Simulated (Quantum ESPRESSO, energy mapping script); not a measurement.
# MnPt: exchange couplings from total energies

Aim: the exchange couplings of MnPt from the energies of a few collinear orders, and the ordering temperature that they give.

Program: Quantum ESPRESSO 7.5. Level of theory: PBE, cutoff 820 eV; plane waves, collinear spin, no spin–orbit coupling. Results are calculated unless marked as measured.

### Step 1. Set-up

It takes space group P4/mmm (No. 123, tetragonal). The conventional cell has a = 2.830 Å, b = 2.830 Å, c = 3.660 Å, α = 90.00°, β = 90.00°, γ = 90.00°. Nearest to Mn lie 8 Pt at 2.71 Å and 4 Mn at 2.83 Å. Nearest to Pt lie 8 Mn at 2.71 Å and 4 Pt at 2.83 Å. Farther neighbours are not listed.

Coordinates:

```cif
data_structure
_symmetry_space_group_name_H-M 'P 1'
_symmetry_Int_Tables_number 1
_cell_length_a 2.8300
_cell_length_b 2.8300
_cell_length_c 3.6600
_cell_angle_alpha 90.000
_cell_angle_beta 90.000
_cell_angle_gamma 90.000
_cell_volume 29.31
loop_
_atom_site_label
_atom_site_type_symbol
_atom_site_fract_x
_atom_site_fract_y
_atom_site_fract_z
_atom_site_occupancy
Mn1 Mn 0.00000 0.00000 0.00000 1
Pt2 Pt 0.50000 0.50000 0.50000 1
```

No correction acts on the open shell here, which makes this the cheap baseline. These runs use Quantum ESPRESSO. Settings are also changed on purpose: cutoff 820 eV.

### Step 2. Order 1: parallel, cell A of 4 atoms

The parallel order is the zero of energy for this cell and mesh.

The potential files are GBRV's for PBE; pw.x takes the functional from them.

File pw.in:

```
&control
  calculation = 'scf'
  prefix = 'pw'
  outdir = './tmp/'
  pseudo_dir = './pseudo/'
  verbosity = 'low'
/
&system
  ibrav = 0
  nat = 4
  ntyp = 2
  ecutwfc = 60.2689
  ecutrho = 482.151
  nbnd = 52
  occupations = 'smearing'
  smearing = 'fd'
  degauss = 0.00734986
  nspin = 2
  starting_magnetization(1) = 0.2333
/
&electrons
  conv_thr = 1.0e-08
  electron_maxstep = 120
  mixing_beta = 0.3
  mixing_mode = 'plain'
/
ATOMIC_SPECIES
  Mn 54.9380 Mn.upf
  Pt 195.0840 Pt.upf
CELL_PARAMETERS angstrom
  -2.83000000 0.00000000 0.00000000
  0.00000000 2.83000000 3.66000000
  0.00000000 2.83000000 -3.66000000
ATOMIC_POSITIONS crystal
  Mn 0.00000000 0.00000000 0.00000000
  Mn 0.00000000 0.50000000 0.50000000
  Pt 0.50000000 0.50000000 0.00000000
  Pt 0.50000000 0.00000000 0.50000000
K_POINTS automatic
  13 8 8 0 0 0
```

Command:

```
> OMP_NUM_THREADS=1 mpirun -n 4 pw.x -nk 4 -in pw.in > pw.out
```

The log of the run:

```text
Program PWSCF v.7.5 starts
[...]
unit-cell volume          =     395.6221 (a.u.)^3
     number of atoms/cell      =            4
[...]
number of electrons       =        62.00
     number of Kohn-Sham states=           52
     kinetic-energy cutoff     =      60.2689  Ry
     charge density cutoff     =     482.1510  Ry
     scf convergence threshold =      1.0E-08
[...]
Exchange-correlation=  SLA  PW   PBX  PBC
[...]
atomic species   magnetization
[...]
8 Sym. Ops., with inversion, found
[...]
number of k points=   147  Fermi-Dirac smearing, width (Ry)=  0.0073
[...]
iteration #  1     ecut=    60.27 Ry     beta= 0.30
[...]
total energy              =    -843.18617974 Ry
     estimated scf accuracy    <       4.74842720 Ry
     total magnetization       =     4.92 Bohr mag/cell
     absolute magnetization    =     5.31 Bohr mag/cell
     iteration #  2     ecut=    60.27 Ry     beta= 0.30
[...]
total energy              =    -843.44384915 Ry
     estimated scf accuracy    <       1.78723337 Ry
     total magnetization       =     6.62 Bohr mag/cell
     absolute magnetization    =     6.68 Bohr mag/cell
     iteration #  3     ecut=    60.27 Ry     beta= 0.30
[...]
total energy              =    -843.64498898 Ry
     estimated scf accuracy    <       2.29891113 Ry
     total magnetization       =     5.78 Bohr mag/cell
     absolute magnetization    =     5.97 Bohr mag/cell
     iteration #  4     ecut=    60.27 Ry     beta= 0.30
[...]
total energy              =    -843.89254866 Ry
     estimated scf accuracy    <       0.05663895 Ry
     total magnetization       =     7.69 Bohr mag/cell
     absolute magnetization    =     7.78 Bohr mag/cell
     iteration #  5     ecut=    60.27 Ry     beta= 0.30
[...]
total energy              =    -843.90292287 Ry
     estimated scf accuracy    <       0.02411320 Ry
     total magnetization       =     7.75 Bohr mag/cell
     absolute magnetization    =     7.85 Bohr mag/cell
     iteration #  6     ecut=    60.27 Ry     beta= 0.30
[...]
total energy              =    -843.90844524 Ry
     estimated scf accuracy    <       0.00449933 Ry
     total magnetization       =     8.17 Bohr mag/cell
     absolute magnetization    =     8.34 Bohr mag/cell
     iteration #  7     ecut=    60.27 Ry     beta= 0.30
[...]
total energy              =    -843.90941369 Ry
     estimated scf accuracy    <       0.00228987 Ry
     total magnetization       =     8.20 Bohr mag/cell
     absolute magnetization    =     8.37 Bohr mag/cell
     iteration #  8     ecut=    60.27 Ry     beta= 0.30
[...]
total energy              =    -843.90992209 Ry
     estimated scf accuracy    <       0.00172428 Ry
     total magnetization       =     8.26 Bohr mag/cell
     absolute magnetization    =     8.44 Bohr mag/cell
     iteration #  9     ecut=    60.27 Ry     beta= 0.30
[...]
total energy              =    -843.91022315 Ry
     estimated scf accuracy    <       0.00013096 Ry
     total magnetization       =     8.34 Bohr mag/cell
     absolute magnetization    =     8.54 Bohr mag/cell
     iteration # 10     ecut=    60.27 Ry     beta= 0.30
[...]
total energy              =    -843.91024017 Ry
     estimated scf accuracy    <       0.00005530 Ry
     total magnetization       =     8.34 Bohr mag/cell
     absolute magnetization    =     8.55 Bohr mag/cell
     iteration # 11     ecut=    60.27 Ry     beta= 0.30
[...]
total energy              =    -843.91025432 Ry
     estimated scf accuracy    <       0.00001246 Ry
     total magnetization       =     8.36 Bohr mag/cell
     absolute magnetization    =     8.56 Bohr mag/cell
     iteration # 12     ecut=    60.27 Ry     beta= 0.30
[...]
total energy              =    -843.91025639 Ry
     estimated scf accuracy    <       0.00000141 Ry
     total magnetization       =     8.35 Bohr mag/cell
     absolute magnetization    =     8.56 Bohr mag/cell
     iteration # 13     ecut=    60.27 Ry     beta= 0.30
[...]
total energy              =    -843.91025703 Ry
     estimated scf accuracy    <       0.00000004 Ry
     total magnetization       =     8.35 Bohr mag/cell
     absolute magnetization    =     8.56 Bohr mag/cell
     iteration # 14     ecut=    60.27 Ry     beta= 0.30
[...]
total energy              =    -843.91025706 Ry
     estimated scf accuracy    <       0.00000002 Ry
     total magnetization       =     8.35 Bohr mag/cell
     absolute magnetization    =     8.56 Bohr mag/cell
     iteration # 15     ecut=    60.27 Ry     beta= 0.30
[...]
Magnetic moment per site  (integrated on atomic sphere of radius R)
     atom   1 (R=0.395)  charge= 13.6103  magn=  3.7340
     atom   2 (R=0.395)  charge= 13.6102  magn=  3.7340
     atom   3 (R=0.395)  charge= 13.8953  magn=  0.3659
     atom   4 (R=0.395)  charge= 13.8953  magn=  0.3659
     End of self-consistent calculation
     Number of k-points >= 100: set verbosity='high' to print the bands.
     the Fermi energy is    18.9676 ev
!    total energy              =    -843.91025709 Ry
     estimated scf accuracy    <          4.5E-10 Ry
     smearing contrib. (-TS)   =      -0.00624816 Ry
     internal energy E=F+TS    =    -843.90400893 Ry
     The total energy is F=E-TS. E is the sum of the following terms:
     one-electron contribution =    -238.15094502 Ry
     hartree contribution      =     161.99719347 Ry
     xc contribution           =    -167.27131872 Ry
     ewald contribution        =    -600.47893865 Ry
     total magnetization       =     8.35 Bohr mag/cell
     absolute magnetization    =     8.56 Bohr mag/cell
     convergence has been achieved in  15 iterations
=------------------------------------------------------------------------------=
   JOB DONE.
=------------------------------------------------------------------------------=
```

Elapsed: 5.1 min, on 4 MPI ranks of Arm Neoverse V1, shared host; peak memory 1.3 GiB.

Spin moment in the sphere by atom:

```csv
atom,spin moment in the sphere (μB)
Mn1,3.73
Mn2,3.73
Pt3,0.37
Pt4,0.37
```

The run ends ferromagnetic.

### Step 3. Run 2 (compensated +−; cell A, 4 atoms)

This order reverses 2 of the 4 neighbours at 2.83 Å, 2 of the 2 neighbours at 3.66 Å and 4 of the 4 neighbours at 4.00 Å, counted for an average magnetic atom.

pw.in, as its differences from that of step 2:

```diff
@@ -10,6 +10,6 @@
   nat = 4
-  ntyp = 2
+  ntyp = 3
   ecutwfc = 60.2689
   ecutrho = 482.151
-  nbnd = 52
+  nbnd = 49
   occupations = 'smearing'
@@ -19,2 +19,3 @@
   starting_magnetization(1) = 0.2333
+  starting_magnetization(2) = -0.2333
 /
@@ -27,3 +28,4 @@
 ATOMIC_SPECIES
-  Mn 54.9380 Mn.upf
+  Mn1 54.9380 Mn.upf
+  Mn2 54.9380 Mn.upf
   Pt 195.0840 Pt.upf
@@ -34,4 +36,4 @@
 ATOMIC_POSITIONS crystal
-  Mn 0.00000000 0.00000000 0.00000000
-  Mn 0.00000000 0.50000000 0.50000000
+  Mn1 0.00000000 0.00000000 0.00000000
+  Mn2 0.00000000 0.50000000 0.50000000
   Pt 0.50000000 0.50000000 0.00000000
```

The log of the run:

```text
[banner, memory and clock lines left out]
Program PWSCF v.7.5 starts
[...]
unit-cell volume          =     395.6221 (a.u.)^3
     number of atoms/cell      =            4
[...]
number of electrons       =        62.00
     number of Kohn-Sham states=           49
     kinetic-energy cutoff     =      60.2689  Ry
     charge density cutoff     =     482.1510  Ry
     scf convergence threshold =      1.0E-08
[...]
Exchange-correlation=  SLA  PW   PBX  PBC
[...]
atomic species   magnetization
[...]
8 Sym. Ops., with inversion, found
[...]
number of k points=   147  Fermi-Dirac smearing, width (Ry)=  0.0073
[...]
iteration #  1     ecut=    60.27 Ry     beta= 0.30
[...]
total energy              =    -843.23421273 Ry
     estimated scf accuracy    <       4.67047575 Ry
     total magnetization       =    -0.00 Bohr mag/cell
     absolute magnetization    =     5.43 Bohr mag/cell
     iteration #  2     ecut=    60.27 Ry     beta= 0.30
[...]
total energy              =    -843.49221567 Ry
     estimated scf accuracy    <       1.61525474 Ry
     total magnetization       =    -0.00 Bohr mag/cell
     absolute magnetization    =     6.63 Bohr mag/cell
     iteration #  3     ecut=    60.27 Ry     beta= 0.30
[...]
total energy              =    -843.65166700 Ry
     estimated scf accuracy    <       2.36013235 Ry
     total magnetization       =     0.00 Bohr mag/cell
     absolute magnetization    =     5.81 Bohr mag/cell
[...]
total energy              =    -843.91718888 Ry
[...]
iteration # 13     ecut=    60.27 Ry     beta= 0.30
[...]
total energy              =    -843.91718911 Ry
     estimated scf accuracy    <       0.00000001 Ry
     total magnetization       =     0.00 Bohr mag/cell
     absolute magnetization    =     7.86 Bohr mag/cell
     iteration # 14     ecut=    60.27 Ry     beta= 0.30
[...]
Magnetic moment per site  (integrated on atomic sphere of radius R)
     atom   1 (R=0.395)  charge= 13.6055  magn=  3.6968
     atom   2 (R=0.395)  charge= 13.6056  magn= -3.6968
     atom   3 (R=0.395)  charge= 13.8923  magn=  0.0000
     atom   4 (R=0.395)  charge= 13.8923  magn=  0.0000
     End of self-consistent calculation
     Number of k-points >= 100: set verbosity='high' to print the bands.
     the Fermi energy is    19.1410 ev
!    total energy              =    -843.91718913 Ry
     estimated scf accuracy    <          2.1E-09 Ry
     smearing contrib. (-TS)   =      -0.00664476 Ry
     internal energy E=F+TS    =    -843.91054437 Ry
     The total energy is F=E-TS. E is the sum of the following terms:
     one-electron contribution =    -237.98004129 Ry
     hartree contribution      =     161.76318553 Ry
     xc contribution           =    -167.21474995 Ry
     ewald contribution        =    -600.47893865 Ry
     total magnetization       =     0.00 Bohr mag/cell
     absolute magnetization    =     7.86 Bohr mag/cell
     convergence has been achieved in  14 iterations
```

The job ended after 4.5 min (4 MPI ranks; peak memory 1.2 GiB).

Spin moment in the sphere by atom:

| atom | spin moment in the sphere (μB) |
| --- | --- |
| Mn1 | 3.70 |
| Mn2 | -3.70 |
| Pt3 | 0.00 |
| Pt4 | 0.00 |

The run ends antiferromagnetic, 45.81 meV a magnetic atom below the parallel order of its cell (energies taken at zero occupation width, not the printed F).

### Step 4. Parallel start in cell B (4 atoms)

The parallel order again, as the reference for this cell.

This run holds the same structure in another cell (b 4.626 → 2.830 Å, c 4.626 → 7.320 Å, α 104.6 → 90.0°).

File pw.in:

```
&control
  calculation = 'scf'
  prefix = 'pw'
  outdir = './tmp/'
  pseudo_dir = './pseudo/'
  verbosity = 'low'
/
&system
  ibrav = 0
  nat = 4
  ntyp = 2
  ecutwfc = 60.2689
  ecutrho = 482.151
  nbnd = 52
  occupations = 'smearing'
  smearing = 'fd'
  degauss = 0.00734986
  nspin = 2
  starting_magnetization(1) = 0.2333
/
&electrons
  conv_thr = 1.0e-08
  electron_maxstep = 120
  mixing_beta = 0.3
  mixing_mode = 'plain'
/
ATOMIC_SPECIES
  Mn 54.9380 Mn.upf
  Pt 195.0840 Pt.upf
CELL_PARAMETERS angstrom
  2.83000000 0.00000000 0.00000000
  0.00000000 2.83000000 0.00000000
  0.00000000 0.00000000 7.32000000
ATOMIC_POSITIONS crystal
  Mn 0.00000000 0.00000000 0.00000000
  Mn 0.00000000 0.00000000 0.50000000
  Pt 0.50000000 0.50000000 0.25000000
  Pt 0.50000000 0.50000000 0.75000000
K_POINTS automatic
  13 13 5 0 0 0
```

The log of the run:

```text
[banner, memory and clock lines left out]
Program PWSCF v.7.5 starts
[...]
unit-cell volume          =     395.6221 (a.u.)^3
     number of atoms/cell      =            4
[...]
number of electrons       =        62.00
     number of Kohn-Sham states=           52
     kinetic-energy cutoff     =      60.2689  Ry
     charge density cutoff     =     482.1510  Ry
[...]
internal energy E=F+TS    =    -843.90441529 Ry
     The total energy is F=E-TS. E is the sum of the following terms:
     one-electron contribution =    -238.15021356 Ry
     hartree contribution      =     161.99582599 Ry
     xc contribution           =    -167.27108906 Ry
     ewald contribution        =    -600.47893865 Ry
     total magnetization       =     8.35 Bohr mag/cell
     absolute magnetization    =     8.56 Bohr mag/cell
     convergence has been achieved in  15 iterations
[key lines of the parts left out:]
!    total energy              =    -843.91046511 Ry
the Fermi energy is    18.9722 ev
```

Run time: 2.9 min. Hardware: 4 MPI ranks; peak memory 0.98 GiB.

The run ends ferromagnetic. For each magnetic atom its energy differs from the parallel run of the first cell by -2.09 meV, an error that one common reference would have brought in.

### Step 5. Compensated +− start in cell B (4 atoms)

This order reverses 0 of the 4 neighbours at 2.83 Å, 2 of the 2 neighbours at 3.66 Å and 0 of the 4 neighbours at 4.00 Å, counted for an average magnetic atom.

pw.in, as its differences from that of step 4:

```diff
@@ -10,6 +10,6 @@
   nat = 4
-  ntyp = 2
+  ntyp = 3
   ecutwfc = 60.2689
   ecutrho = 482.151
-  nbnd = 52
+  nbnd = 49
   occupations = 'smearing'
@@ -19,2 +19,3 @@
   starting_magnetization(1) = 0.2333
+  starting_magnetization(2) = -0.2333
 /
@@ -27,3 +28,4 @@
 ATOMIC_SPECIES
-  Mn 54.9380 Mn.upf
+  Mn1 54.9380 Mn.upf
+  Mn2 54.9380 Mn.upf
   Pt 195.0840 Pt.upf
@@ -34,4 +36,4 @@
 ATOMIC_POSITIONS crystal
-  Mn 0.00000000 0.00000000 0.00000000
-  Mn 0.00000000 0.00000000 0.50000000
+  Mn1 0.00000000 0.00000000 0.00000000
+  Mn2 0.00000000 0.00000000 0.50000000
   Pt 0.50000000 0.50000000 0.25000000
```

The log of the run:

```text
[banner, memory and clock lines left out]
Program PWSCF v.7.5 starts
[...]
unit-cell volume          =     395.6221 (a.u.)^3
     number of atoms/cell      =            4
[...]
number of electrons       =        62.00
     number of Kohn-Sham states=           49
     kinetic-energy cutoff     =      60.2689  Ry
     charge density cutoff     =     482.1510  Ry
[...]
internal energy E=F+TS    =    -843.91230238 Ry
     The total energy is F=E-TS. E is the sum of the following terms:
     one-electron contribution =    -238.12702294 Ry
     hartree contribution      =     161.95540946 Ry
     xc contribution           =    -167.26175025 Ry
     ewald contribution        =    -600.47893865 Ry
     total magnetization       =    -0.00 Bohr mag/cell
     absolute magnetization    =     8.14 Bohr mag/cell
     convergence has been achieved in  14 iterations
[key lines of the parts left out:]
!    total energy              =    -843.91891769 Ry
the Fermi energy is    19.0297 ev
```

Wall time 2.6 min (4 MPI ranks); peak memory 0.93 GiB.

The run ends antiferromagnetic, 55.58 meV a magnetic atom below the parallel order of its cell (energies taken at zero occupation width, not the printed F).

### Step 6. Order 5: parallel, cell C of 4 atoms

The parallel order again, as the reference for this cell.

This run holds the same structure in another cell (a 2.830 → 3.660 Å, b 2.830 → 4.002 Å, c 7.320 → 4.002 Å).

File pw.in:

```
&control
  calculation = 'scf'
  prefix = 'pw'
  outdir = './tmp/'
  pseudo_dir = './pseudo/'
  verbosity = 'low'
/
&system
  ibrav = 0
  nat = 4
  ntyp = 2
  ecutwfc = 60.2689
  ecutrho = 482.151
  nbnd = 52
  occupations = 'smearing'
  smearing = 'fd'
  degauss = 0.00734986
  nspin = 2
  starting_magnetization(1) = 0.2333
/
&electrons
  conv_thr = 1.0e-08
  electron_maxstep = 120
  mixing_beta = 0.3
  mixing_mode = 'plain'
/
ATOMIC_SPECIES
  Mn 54.9380 Mn.upf
  Pt 195.0840 Pt.upf
CELL_PARAMETERS angstrom
  0.00000000 0.00000000 -3.66000000
  2.83000000 2.83000000 0.00000000
  2.83000000 -2.83000000 0.00000000
ATOMIC_POSITIONS crystal
  Mn 0.00000000 0.00000000 0.00000000
  Mn 0.00000000 0.50000000 0.50000000
  Pt 0.50000000 0.50000000 0.00000000
  Pt 0.50000000 0.00000000 0.50000000
K_POINTS automatic
  10 9 9 0 0 0
```

The log of the run:

```text
[banner, memory and clock lines left out]
Program PWSCF v.7.5 starts
[...]
unit-cell volume          =     395.6221 (a.u.)^3
     number of atoms/cell      =            4
[...]
number of electrons       =        62.00
     number of Kohn-Sham states=           52
     kinetic-energy cutoff     =      60.2689  Ry
     charge density cutoff     =     482.1510  Ry
[...]
internal energy E=F+TS    =    -843.90421540 Ry
     The total energy is F=E-TS. E is the sum of the following terms:
     one-electron contribution =    -238.14584619 Ry
     hartree contribution      =     161.98900179 Ry
     xc contribution           =    -167.26843234 Ry
     ewald contribution        =    -600.47893865 Ry
     total magnetization       =     8.33 Bohr mag/cell
     absolute magnetization    =     8.54 Bohr mag/cell
     convergence has been achieved in  14 iterations
[key lines of the parts left out:]
!    total energy              =    -843.91038034 Ry
the Fermi energy is    18.9715 ev
```

Elapsed: 2.7 min, on 4 MPI ranks; peak memory 1 GiB.

The run ends ferromagnetic. For each magnetic atom its energy differs from the parallel run of the first cell by -1.12 meV, an error that one common reference would have brought in.

### Step 7. Compensated +− start in cell C (4 atoms)

This order reverses 4 of the 4 neighbours at 2.83 Å, 0 of the 2 neighbours at 3.66 Å and 0 of the 4 neighbours at 4.00 Å, counted for an average magnetic atom.

pw.in, as its differences from that of step 6:

```diff
@@ -10,6 +10,6 @@
   nat = 4
-  ntyp = 2
+  ntyp = 3
   ecutwfc = 60.2689
   ecutrho = 482.151
-  nbnd = 52
+  nbnd = 49
   occupations = 'smearing'
@@ -19,2 +19,3 @@
   starting_magnetization(1) = 0.2333
+  starting_magnetization(2) = -0.2333
 /
@@ -27,3 +28,4 @@
 ATOMIC_SPECIES
-  Mn 54.9380 Mn.upf
+  Mn1 54.9380 Mn.upf
+  Mn2 54.9380 Mn.upf
   Pt 195.0840 Pt.upf
@@ -34,4 +36,4 @@
 ATOMIC_POSITIONS crystal
-  Mn 0.00000000 0.00000000 0.00000000
-  Mn 0.00000000 0.50000000 0.50000000
+  Mn1 0.00000000 0.00000000 0.00000000
+  Mn2 0.00000000 0.50000000 0.50000000
   Pt 0.50000000 0.50000000 0.00000000
```

The log of the run:

```text
[banner, memory and clock lines left out]
Program PWSCF v.7.5 starts
[...]
unit-cell volume          =     395.6221 (a.u.)^3
     number of atoms/cell      =            4
[...]
number of electrons       =        62.00
     number of Kohn-Sham states=           49
     kinetic-energy cutoff     =      60.2689  Ry
     charge density cutoff     =     482.1510  Ry
[...]
internal energy E=F+TS    =    -843.95679113 Ry
     The total energy is F=E-TS. E is the sum of the following terms:
     one-electron contribution =    -237.85545989 Ry
     hartree contribution      =     161.56908998 Ry
     xc contribution           =    -167.19148257 Ry
     ewald contribution        =    -600.47893865 Ry
     total magnetization       =     0.00 Bohr mag/cell
     absolute magnetization    =     7.89 Bohr mag/cell
     convergence has been achieved in  13 iterations
[key lines of the parts left out:]
!    total energy              =    -843.95877334 Ry
the Fermi energy is    19.3824 ev
```

Wall time 2.3 min (4 MPI ranks); peak memory 1 GiB.

The run ends antiferromagnetic, 343.44 meV a magnetic atom below the parallel order of its cell (energies taken at zero occupation width, not the printed F).

[end of part 1 of 2]

[Logs and program files are shortened in this print: banners, set-up blocks, solver, clock and traceback lines can be left out without a mark of their own.]

[Logs are printed without paths, hosts, clocks, repeated set-up lines and the standing remarks that a program may print on its own settings, such as how far it seeks lower states.]

[Hosts, paths, dates, database ids (printed as entryN), source tags and the programs' standing remarks are cut or masked in the printed files.]

[Where a cell is said to come from a database of computed structures, the database is the Materials Project.]
